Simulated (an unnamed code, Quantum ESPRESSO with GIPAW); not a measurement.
# 19F assignment in Rb2MgF4

The values are calculated: DFT, PBEsol, plane-wave PAW (pslibrary 1.0.0 recipes), scalar-relativistic, GIPAW shieldings (Quantum ESPRESSO with GIPAW, a patched development version). To turn shieldings into shifts, lines fitted to measured solids are used. 19F: δ = (90.6 − σ) / 1.258, zero at CFCl3, fitted to 14 measured values, from BaF2, BaLiF3, CdF2, InF3, K3YF6, KF, LiF, MgF2 and NaF and others, with a scatter of 7.1 ppm r.m.s. (CaF2, LaF3 and ScF3 fall off this line, as semilocal functionals put their cations' empty d or f shells too low, and are left out), on σ without the shape term. Kinds of site that fitted badly were split off after the misses were seen, so the scatter is that of the points kept. Spans are on the shift scale.

```
Rb Mg F
1.0
    -2.02236    2.02236    6.88583
     2.02236   -2.02236    6.88583
     2.02236    2.02236   -6.88583
Rb Mg F
2 1 4
Direct
  0.35161 0.35161 0.00000
  0.64839 0.64839 0.00000
  0.00000 0.00000 0.00000
  0.14578 0.14578 0.00000
  0.85422 0.85422 0.00000
  0.50000 0.00000 0.50000
  0.00000 0.50000 0.50000
```

The cell is a computed entry of the Materials Project; it need not be the form that is stable at ambient conditions. The coordinates shown are those after relaxation (atoms relaxed).

The F sites:

```csv
site,atom no.,atoms in cell,site symmetry,surroundings,bonds (Å)
F(1),4,2,4mm,bound to MgRb5,2.01 to 2.86
F(2),6,2,mmm,bound to Mg2Rb4,2.02 to 2.88
```

The lines to be assigned:

```csv
line,δ_iso (ppm),relative area,span (ppm),skew
A,-142.1,1,9.7,-1.00
B,-170.2,1,13.1,-0.84
```

Simulated spectrum: 19F MAS at 62.5 kHz, 9.4 T (376.7 MHz), lines broadened by 2 ppm; rigid lattice, with dipolar and J couplings left out. Its lines over 1.5 % of the strongest:

```csv
δ (ppm),area
-142.1,1.00
-170.2,1.00
```

**Question.** Which site gives which line?

By the calculation: A is F(1) (bound to MgRb5); B is F(2) (bound to Mg2Rb4). F(1) lies on an axis of order three or more, which demands an axial or isotropic tensor.

Wall times in the study that this comes from, which may hold more runs than are used here (PBEsol, Rb2MgF4, 7 atoms, k-mesh 5×5×5, cutoff 65 Ry), all on 4 MPI ranks of Arm Neoverse V1, shared host:

| program | run | wall time |
| --- | --- | --- |
| Quantum ESPRESSO's pw.x | SCF | 92 s |
| Quantum ESPRESSO's gipaw.x | NMR shieldings | 24 min |

Each time is that of one step. Some steps read the files of earlier runs, which need not all be listed here.

[Banner, clock, file and message-heading lines were taken out of the pw.x and gipaw.x logs.]

[Logs are printed without paths, hosts, clocks, repeated set-up lines and the standing remarks that a program may print on its own settings, such as how far it seeks lower states.]

[Hosts, paths, dates, database ids (printed as entryN), source tags and the programs' standing remarks are cut or masked in the printed files.]

[This study's Quantum ESPRESSO runs used a patched development version (8.0dev).]
